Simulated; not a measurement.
# HgIBr (model structure) sheet: optical absorption, part 2 of 2

Aim: how much light one layer of HgIBr (model structure) absorbs, and at which energies. The cell was made here by substitution or stacking, whether or not such a phase is known.

DFT, PBE, plane-wave PAW, default files, scalar-relativistic, independent-particle optical response without local fields.

So far: Set-up; Relaxation.

**3. Ground state and bands**

First the ground state: is it a metal or has it a gap?

This step: DFT, PBE, plane-wave PAW, default files, scalar-relativistic, ground state.

The input, input.yaml:

```yaml
crystal:
  lattice:
    - [4.2699847239, 3.0e-09, 0.0]
    - [2.1349923593, 3.6979152462, 0.0]
    - [0.0, 0.0, 30.1431011523]
  atoms:
    - { symbol: Hg, position: [0.6666666667, 0.6666666667, 0.3157353287] }
    - { symbol: I, position: [0.3333333333, 0.3333333333, 0.3742598922] }
    - { symbol: Br, position: [0.0, 0.0, 0.2645777357] }
  periodic: [true, true, false]
kpoints:
  mp_grid: { grid: [7, 7, 1] }
  band_path:
    path:
      - [0.0, 0.0, 0.0]
      - [0.0, -0.5, 0.0]
      - [0.33333333, -0.33333333, 0.0]
      - [0.0, 0.0, 0.0]
    npoints: 20
scf:
  occupations: { method: fermi_dirac, width: 0.05 }
  n_extra_bands: 7
hamiltonian:
  xc: pbe
  pseudopotentials: { kind: paw }
output:
  forces: true
  stress: true
  populations: true
  write_bands: true
```

Started as:

```sh
> dft run input.yaml --threads 4 --pin off --max-ram 8192MiB --backend cpu --events-out ev --progress --plain --runs-dir out
```

Numbers of over 12 decimals in the logs are rounded to 6 here.

The program printed:

```text
[...]
Crystal: 3 atoms, lattice volume = 475.961 Å³
Basis set: ecut = 420 eV, 9251 PW (Γ), exchange–correlation on 60×60×432 points (8 copies of the dense FFT grid, shifted against one another)
Bands: 29, of which v1, the nominal top of the filled ones, is band 22 counted from 1 (21 counted from 0)
Symmetry: 6 space group operations
[...]
k-points: 8 of 49 (time reversal used)
[...]
SCF iter   1: F=—  HF=-24110.501198 eV  |F-HF|=—  |Δ(HF+E_count)|=         —  Δρ=7.79e-4  dr2=2.85e-2  ethr=1.77e-3  ⟨swp⟩=16.0  Hψ=1828  notcnv=0  defer=6
[...]
SCF iter   7: F=-24110.502289 eV  HF=-24110.502289 eV  |F-HF|=7.89e-8  |Δ(HF+E_count)|=   6.18e-7  Δρ=3.38e-6  dr2=6.91e-8  ethr=2.27e-10  ⟨swp⟩=19.8  Hψ=1499  notcnv=0
SCF 1 converged in 7 iterations: F = -24110.502289 eV  dr2 = 6.91e-8
[...]
NSCF: frozen V_eff on 61 k-points
SCF converged after 7 iterations
Free energy (F): -24110.502289 eV
[...]
Internal energy: -24110.502289 eV  (E = F + TS)
E sigma→0 (E₀):  -24110.502289 eV
Entropy (-TS):   -0.000000 eV (-0.000 meV/atom)
Fermi energy:    -5.578337 eV
[...]
--- Forces (eV/Å), atoms counted from 1 ---
  atom   1  Hg    -0.00000000     0.00000000    -0.00355764
  atom   2  I      0.00000000    -0.00000000     0.00073623
  atom   3  Br    -0.00000000     0.00000000     0.00286553
  max |Σ_I F_I| component: 4.41e-5 eV/Å
--- 2D stress c σ (N/m, compression-positive) ---
       -0.001276       0.000000       0.000000
       -0.000000      -0.001276       0.000000
        0.000000       0.000000       0.000000
  P = ½ c Tr σ = -0.0013 N/m
--- Band table (eV; the first three rows and the last of 8) ---
  k-point 0: bands = [... 18 lower, -7.3831, -7.3831, -6.4120, -6.4120, -4.7492, -1.8658, -0.6129, -0.1088, ... 3 higher]
  k-point 1: bands = [... 18 lower, -7.5055, -7.4149, -6.9606, -6.4893, -4.3932, -1.3107, -0.6766, -0.1493, ... 3 higher]
  k-point 2: bands = [... 18 lower, -7.8131, -7.8103, -7.0974, -6.6045, -4.3420, -1.2446, -0.0397, 0.4609, ... 3 higher]
  k-point 7: bands = [... 18 lower, -8.6698, -8.2498, -7.1759, -6.8748, -4.2823, -0.2801, 0.1516, 0.9779, ... 3 higher]
  the weakly bound empty levels are not read free of the cell's end (no_gap_told)
--- Löwdin populations: 3 sites ---
  site symbol       q [e]
     0     Hg     18.9735
     1      I     17.3653
     2     Br      7.4619
  spilling = 0.004529 (of n_electrons = 44.000000)
```

Elapsed: 8.8 s, on 4 threads of Intel Xeon Platinum 8375C at 2.90GHz (Ice Lake), shared host; peak memory 1 GiB; 34 s of CPU time.

Reading the cycles: dr2 is the Hartree energy of the density residual (eV), the measure of convergence; HF is the Harris–Foulkes estimate of the energy, which meets the free energy F at convergence.

Numbers from this step:

```
free energy                  : -24110.5023 eV
Fermi energy                 : -5.578 eV
gap by band count            : 1.663 eV
electrons                    : 44
symmetry operations          : 6
gap on the path              : 1.651 eV
least direct gap on the path : 1.663 eV
```

There is a gap, 1.65 eV on the path, so no carriers' term is needed.

Electronic bands along the path, in eV, zero at the Fermi level; v1 is the highest filled band, c1 the lowest empty one:

| point | v4 | v3 | v2 | v1 | c1 | c2 | c3 | c4 |
| --- | --- | --- | --- | --- | --- | --- | --- | --- |
| Γ | -1.80 | -1.80 | -0.83 | -0.83 | 0.83 | 3.71 | 4.96 | 5.47 |
| halfway | -2.15 | -2.10 | -1.57 | -1.00 | 1.30 | 4.32 | 5.39 | 5.86 |
| M | -2.53 | -2.50 | -1.31 | -1.09 | 0.82 | 4.37 | 5.90 | 6.33 |
| halfway | -2.85 | -2.55 | -1.44 | -1.29 | 1.12 | 5.03 | 5.79 | 6.24 |
| K | -3.08 | -2.91 | -1.58 | -1.32 | 1.31 | 5.29 | 5.84 | 6.73 |
| halfway | -2.65 | -2.00 | -1.49 | -1.25 | 1.38 | 4.88 | 5.16 | 5.94 |
| Γ | -1.80 | -1.80 | -0.83 | -0.83 | 0.83 | 3.71 | 4.96 | 5.47 |

**4. Spectrum**

The spectrum is a sum over vertical transitions between filled and empty bands at the fixed density, so many empty bands are needed.

This step: DFT, PBE, plane-wave PAW, default files, scalar-relativistic, independent-particle optical response without local fields.

input.yaml, the sections that differ from step 3:

```yaml
kpoints:
  mp_grid: { grid: [7, 7, 1] }
scf:
  occupations: { method: fixed }
output:
  optics:
    e_range: [0, 20]
    de: 0.05
    sigma: 0.1
    nscf_kmesh: { grid: [15, 15, 1] }
    bands: { spectra_wanted_up_to: 20 }
# crystal, hamiltonian: as in step 3
```

The program printed:

```text
[...]
Crystal: 3 atoms, lattice volume = 475.961 Å³
Basis set: ecut = 420 eV, 9251 PW (Γ)
Bands: 27, of which v1, the nominal top of the filled ones, is band 22 counted from 1 (21 counted from 0)
Symmetry: 6 space group operations
[...]
k-points: 8 of 49 (time reversal used)
[...]
SCF iter   1: F=—  HF=-24110.502488 eV  |F-HF|=—  |Δ(HF+E_count)|=         —  Δρ=7.94e-4  dr2=2.87e-2  ethr=1.77e-3  ⟨swp⟩=8.9  Hψ=1185  notcnv=0  defer=25
[...]
SCF iter  11: F=-24110.502322 eV  HF=-24110.502322 eV  |F-HF|=1.24e-10  |Δ(HF+E_count)|=  7.28e-12  Δρ=1.89e-8  dr2=9.59e-12  ethr=1.00e-12  ⟨swp⟩=24.6  Hψ=1537  notcnv=0
SCF 1 converged in 11 iterations: F = -24110.502322 eV  dr2 = 9.59e-12
[...]
output.optics: what the bands over the 145 summed would add to eps1, eps2 and the energy-loss function is held between a lower and an upper bound (5 Lanczos steps). eps1, eps2 and their loss function (loss_summed_bands) are given on every row as the summed bands alone make them. Along an axis, on a row where the two bounds hold the loss function to about 1 % of the greater of itself and 0.5 % of |1/eps|, its cell (loss_completed) is given, with the completed eps1 and eps2 that it is formed of (a cell that is left empty reads nan in the table and null in the record). The two bounds hold it so along every axis on all 401 rows up to 20.000 eV. [rest of the remark cut]
SCF converged after 11 iterations
Free energy (F): -24110.502322 eV
[...]
Internal energy: -24110.502322 eV  (E = F + TS)
E sigma→0 (E₀):  -24110.502322 eV
Fermi energy:    -6.412112 eV
[...]
--- Band table (eV; the first three rows and the last of 8) ---
  k-point 0: bands = [... 18 lower, -7.3831, -7.3831, -6.4121, -6.4121, -4.7493, -1.8658 (-1.8658°), -0.6150 (-0.6211°), -0.1139, ... 1 higher]
  k-point 1: bands = [... 18 lower, -7.5055, -7.4150, -6.9607, -6.4894, -4.3932, -1.3107 (-1.3107°), -0.6769 (-0.6778°), -0.1519, ... 1 higher]
  k-point 2: bands = [... 18 lower, -7.8132, -7.8103, -7.0975, -6.6046, -4.3420, -1.2446 (-1.2446°), -0.0399 (-0.0406°), 0.4595, ... 1 higher]
  k-point 7: bands = [... 18 lower, -8.6699, -8.2499, -7.1760, -6.8749, -4.2823, -0.2802, 0.1517, 0.9779, ... 1 higher]
  ° read free of the cell's end (the report's vacuum.weakly_bound_levels)
```

The job ended after 87 s (4 threads; peak memory 2.1 GiB; 5.5 min of CPU time).

Read-outs, printed or worked out from the files:

| Property | Result |
| --- | --- |
| static polarisability along x | 3.055 Å |
| onset (0.5 % absorbance, or the direct gap if higher) | 1.727 eV |
| strongest absorbance peak | 3.439 eV |
| peak absorbance | 18.35 % |
| least direct gap on the mesh | 1.663 eV |
| bands summed | 145 |
| spectra valid up to | 28.04 eV |
| program's estimate of the k-sum error in Im epsilon | 0.08 % |
| electrons in the f-sum | 29.44 |

The absorbance of the free sheet, E ∥ x or y has structure finer than the step of the table below, so its rows give means over 0.5 eV, whole bins alone (the curve runs from 0 to 20 eV). Peaks (eV: height): 3.45: 18.3, 4.55: 8.94, 5.45: 16.2, 7.20: 12.8, 7.55: 12.4, 9.30: 12.7, 10.85: 9.45.

Absorbance of the free sheet, E ∥ x or y against photon energy; means over each step:

| photon energy (eV) | absorbance of the free sheet, E ∥ x or y (%) |
| --- | --- |
| 1.0 | 0 |
| 1.5 | 0.113 |
| 2.0 | 1.26 |
| 2.5 | 2.41 |
| 3.0 | 3.79 |
| 3.5 | 12.9 |
| 4.0 | 7.32 |
| 4.5 | 6.77 |
| 5.0 | 3.20 |
| 5.5 | 12.2 |
| 6.0 | 7.23 |
| 6.5 | 8.22 |
| 7.0 | 11.5 |
| 7.5 | 10.8 |
| 8.0 | 8.51 |
| 8.5 | 5.95 |
| 9.0 | 8.97 |
| 9.5 | 10.1 |
| 10.0 | 7.61 |
| 10.5 | 6.77 |
| 11.0 | 7.85 |
| 11.5 | 5.64 |
| 12.0 | 5.87 |
| 12.5 | 6.82 |
| 13.0 | 5.90 |
| 13.5 | 5.71 |
| 14.0 | 4.60 |
| 14.5 | 4.04 |
| 15.0 | 3.30 |
| 15.5 | 3.88 |
| 16.0 | 3.87 |
| 16.5 | 3.83 |
| 17.0 | 4.16 |
| 17.5 | 4.54 |
| 18.0 | 4.09 |
| 18.5 | 3.85 |
| 19.0 | 3.65 |
| 19.5 | 3.13 |

The Im polarisability per area, E ∥ x or y has structure finer than the step of the table below, so its rows give means over 0.5 eV, whole bins alone (the curve runs from 0 to 20 eV). Peaks (eV: height): 3.45: 10.3, 5.45: 5.63, 7.20: 3.23, 9.30: 2.46.

The Im polarisability per area, E ∥ x or y by photon energy; means over each step:

| photon energy (eV) | Im polarisability per area, E ∥ x or y (Å) |
| --- | --- |
| 1.0 | 0 |
| 1.5 | 0.106 |
| 2.0 | 0.981 |
| 2.5 | 1.54 |
| 3.0 | 2.07 |
| 3.5 | 6.85 |
| 4.0 | 3.12 |
| 4.5 | 2.56 |
| 5.0 | 1.04 |
| 5.5 | 4.03 |
| 6.0 | 2.05 |
| 6.5 | 2.17 |
| 7.0 | 2.93 |
| 7.5 | 2.55 |
| 8.0 | 1.85 |
| 8.5 | 1.17 |
| 9.0 | 1.73 |
| 9.5 | 1.89 |
| 10.0 | 1.30 |
| 10.5 | 1.09 |
| 11.0 | 1.22 |
| 11.5 | 0.818 |
| 12.0 | 0.817 |
| 12.5 | 0.921 |
| 13.0 | 0.759 |
| 13.5 | 0.706 |
| 14.0 | 0.541 |
| 14.5 | 0.457 |
| 15.0 | 0.358 |
| 15.5 | 0.409 |
| 16.0 | 0.396 |
| 16.5 | 0.379 |
| 17.0 | 0.401 |
| 17.5 | 0.427 |
| 18.0 | 0.373 |
| 18.5 | 0.340 |
| 19.0 | 0.314 |
| 19.5 | 0.261 |

Re polarisability per area, E ∥ x or y against photon energy:

| photon energy (eV) | Re polarisability per area, E ∥ x or y (Å) |
| --- | --- |
| 0.0 | 3.06 |
| 0.5 | 3.11 |
| 1.0 | 3.29 |
| 1.5 | 3.81 |
| 2.0 | 4.30 |
| 2.5 | 4.32 |
| 3.0 | 4.43 |
| 3.5 | 0.218 |
| 4.0 | 0.220 |
| 4.5 | 0.456 |
| 5.0 | 1.55 |
| 5.5 | 0.368 |
| 6.0 | 0.0158 |
| 6.5 | 1.06 |
| 7.0 | 0.466 |
| 7.5 | 0.0751 |
| 8.0 | -1.25 |
| 8.5 | -0.667 |
| 9.0 | 0.0710 |
| 9.5 | -1.07 |
| 10.0 | -0.692 |
| 10.5 | -0.605 |
| 11.0 | -0.908 |
| 11.5 | -0.643 |
| 12.0 | -0.368 |
| 12.5 | -0.521 |
| 13.0 | -0.641 |
| 13.5 | -0.576 |
| 14.0 | -0.570 |
| 14.5 | -0.555 |
| 15.0 | -0.458 |
| 15.5 | -0.371 |
| 16.0 | -0.406 |
| 16.5 | -0.336 |
| 17.0 | -0.299 |
| 17.5 | -0.314 |
| 18.0 | -0.363 |
| 18.5 | -0.331 |
| 19.0 | -0.362 |
| 19.5 | -0.341 |
| 20.0 | -0.297 |

**5. Static response with local fields**

A static field by perturbation theory: the induced potential is included, and the Born charges come with it.

This step: DFT, PBE, plane-wave PAW, default files, scalar-relativistic, static field response by perturbation theory with local fields.

input.yaml: that of step 4 with these lines changed.

```diff
@@ -17,8 +17,2 @@
   pseudopotentials: { kind: paw }
-output:
-  optics:
-    e_range: [0, 20]
-    de: 0.05
-    sigma: 0.1
-    nscf_kmesh: { grid: [15, 15, 1] }
-    bands: { spectra_wanted_up_to: 20 }
+dielectric: {}
```

The program printed:

```text
[...]
Crystal: 3 atoms, lattice volume = 475.961 Å³
Basis set: ecut = 420 eV, 9251 PW (Γ), exchange–correlation on 60×60×432 points (8 copies of the dense FFT grid, shifted against one another)
Bands: 27, of which v1, the nominal top of the filled ones, is band 22 counted from 1 (21 counted from 0)
Symmetry: 6 space group operations
k-points: 16 of 49 (irreducible under 2 space group operations, time reversal used)
[...]
SCF iter   1: F=—  HF=-24110.502403 eV  |F-HF|=—  |Δ(HF+E_count)|=         —  Δρ=7.87e-4  dr2=2.85e-2  ethr=1.77e-3  ⟨swp⟩=9.3  Hψ=2437  notcnv=0  defer=49
[...]
SCF iter   9: F=-24110.502289 eV  HF=-24110.502289 eV  |F-HF|=1.15e-9  |Δ(HF+E_count)|=   8.25e-9  Δρ=1.33e-7  dr2=8.26e-11  ethr=1.00e-12  ⟨swp⟩=23.6  Hψ=3720  notcnv=0
SCF 1 converged in 9 iterations: F = -24110.502289 eV  dr2 = 8.26e-11
[...]
DFPT response loops at Γ: preconditioner auto → none (the input reference at scf.mixing.eps_inf says where Resta's filter doesn't serve); β = 0.50; Broyden in place of MSR1
── the response to a field inside a basis, on 8×8×1 k-points: an SCF that follows is theirs, and a resumed run solves both again ──
Bands: 23, of which v1, the nominal top of the filled ones, is band 22 counted from 1 (21 counted from 0)
k-points: 20 of 64 (irreducible under 2 space group operations, time reversal used)
[...]
Eigensolver: Dense (20 Hₖ)
SCF iter   1: F=—  HF=-24110.492425 eV  |F-HF|=—  |Δ(HF+E_count)|=         —  Δρ=7.63e-5  dr2=6.28e-6  ethr=1.00e-1
[...]
SCF iter   4: F=-24110.492432 eV  HF=-24110.492432 eV  |F-HF|=4.16e-8  |Δ(HF+E_count)|=   7.69e-9  Δρ=2.41e-6  dr2=8.72e-8  ethr=2.41e-9
SCF 1 converged in 4 iterations: F = -24110.492432 eV  dr2 = 8.72e-8
[...]
SCF converged after 9 iterations
Free energy (F): -24110.502289 eV
[...]
Internal energy: -24110.502289 eV  (E = F + TS)
E sigma→0 (E₀):  -24110.502289 eV
Fermi energy:    -6.412128 eV
[...]
--- Band table (eV; the first three rows and the last of 16) ---
  k-point 0: bands = [... 18 lower, -7.3831, -7.3831, -6.4121, -6.4121, -4.7493, -1.8659 (-1.8659°), -0.6146 (-0.6204°), -0.1131, ... 1 higher]
  k-point 1: bands = [... 18 lower, -7.5056, -7.4150, -6.9608, -6.4895, -4.3933, -1.3108 (-1.3108°), -0.6773 (-0.6781°), -0.1512, ... 1 higher]
  k-point 2: bands = [... 18 lower, -7.8132, -7.8104, -7.0975, -6.6046, -4.3421, -1.2447 (-1.2447°), -0.0402 (-0.0409°), 0.4594, ... 1 higher]
  k-point 15: bands = [... 18 lower, -8.6699, -8.2499, -7.1760, -6.8749, -4.2824, -0.2802, 0.1516, 0.9778, ... 1 higher]
  ° read free of the cell's end (the report's vacuum.weakly_bound_levels)
--- Dielectric response (ions clamped): 3 representative field directions + reference, inside a basis on a mesh of 64 k-points (Σ response iterations 18) ---
  ε∞ (high-frequency dielectric tensor):
        2.167670     0.000000     0.000000
       -0.000000     2.167670     0.000000
        0.000000     0.000000     1.170177
  α∞ (the layer's polarisability for a field applied outside it; Å, Gaussian; ε∞ is over the cell's 30.143 Å):
        2.800904     0.000000     0.000000
       -0.000000     2.800904     0.000000
        0.000000     0.000000     0.408205
  Born effective charges Z* (e; rows j = field, columns β = displacement):
    site 0:
         3.26607   -0.00000    0.00000
        -0.00000    3.26607   -0.00000
         0.00000   -0.00000    0.36166
    site 1:
        -1.72494    0.00000   -0.00000
         0.00000   -1.72494   -0.00000
        -0.00000    0.00000   -0.16049
    site 2:
        -1.54113   -0.00000   -0.00000
         0.00000   -1.54113    0.00000
        -0.00000    0.00000   -0.20117
  Z* charge neutrality: 4.040e-3 e pre-enforcement
  solved inside a basis spanned on kpoints, on 8×8×1 k-points, its susceptibility summed on 12×12×1: ε∞ is read to err by 6.1e-3, Z* by 2.4e-2 e (field_mesh: kpoints solves on kpoints); Z* is corrected for what the basis lacks
```

Wall time 42 s (4 threads); peak memory 1.7 GiB; 2.6 min of CPU time.

Numbers from this step:

* static polarisability along x: 2.801 Å

Polarisability per area with local fields (Å):

```
2.80 0.00 0.00
0.00 2.80 0.00
0.00 0.00 0.41
```

Diagonal elements. Born, by row:

| atom | Z*xx (e) | Z*yy (e) | Z*zz (e) |
| --- | --- | --- | --- |
| Hg1 | 3.266 | 3.266 | 0.362 |
| I2 | -1.725 | -1.725 | -0.16 |
| Br3 | -1.541 | -1.541 | -0.201 |

The principal values of the polarisability per area with local fields are 0.41, 2.80 and 2.80 Å.

**6. Results**

* gap on the path: 1.65 eV
* least direct gap on the path: 1.66 eV
* static polarisability along x: 3.06 Å
* onset (0.5 % absorbance, or the direct gap if higher): 1.73 eV
* strongest absorbance peak: 3.44 eV
* peak absorbance: 18.3 %
* static polarisability along x (static response with local fields): 2.80 Å

In words: At this level (PBE, independent particles) the HgIBr sheet has a static in-plane polarisability of 3.06 Å (2.80 Å with local fields) and absorbs 2.1 % of green light at normal incidence. The gap on the path, 1.65 eV, is indirect by a hair: the least direct gap lies 12 meV higher. In the base run the highest peak of the absorbance is 18.3 % of normally incident light, at 3.44 eV (E ∥ x, up to 20 eV). With local fields and the functional's kernel the static response is 2.80 against 3.06 for independent particles (-8 %). In the base spectrum excitons and phonon-assisted transitions are missing, and so are local fields; PBE gaps are as a rule too small, which pulls the onset down and the polarisability up, while the missing spin-orbit coupling works the other way with such heavy atoms. In the base run ε includes the program's bounded estimate of what the bands above those summed add. Spin-orbit coupling is left out although heavy atoms are present. In the base run the cell is 30.1 Å high, and the in-plane polarisability is (ε − 1) times that height over 4π; a run in another cell uses its own height.

[Logs are printed without paths, hosts, clocks, repeated set-up lines and the standing remarks that a program may print on its own settings, such as how far it seeks lower states.]

[Hosts, paths, dates, database ids (printed as entryN), source tags and the programs' standing remarks are cut or masked in the printed files.]
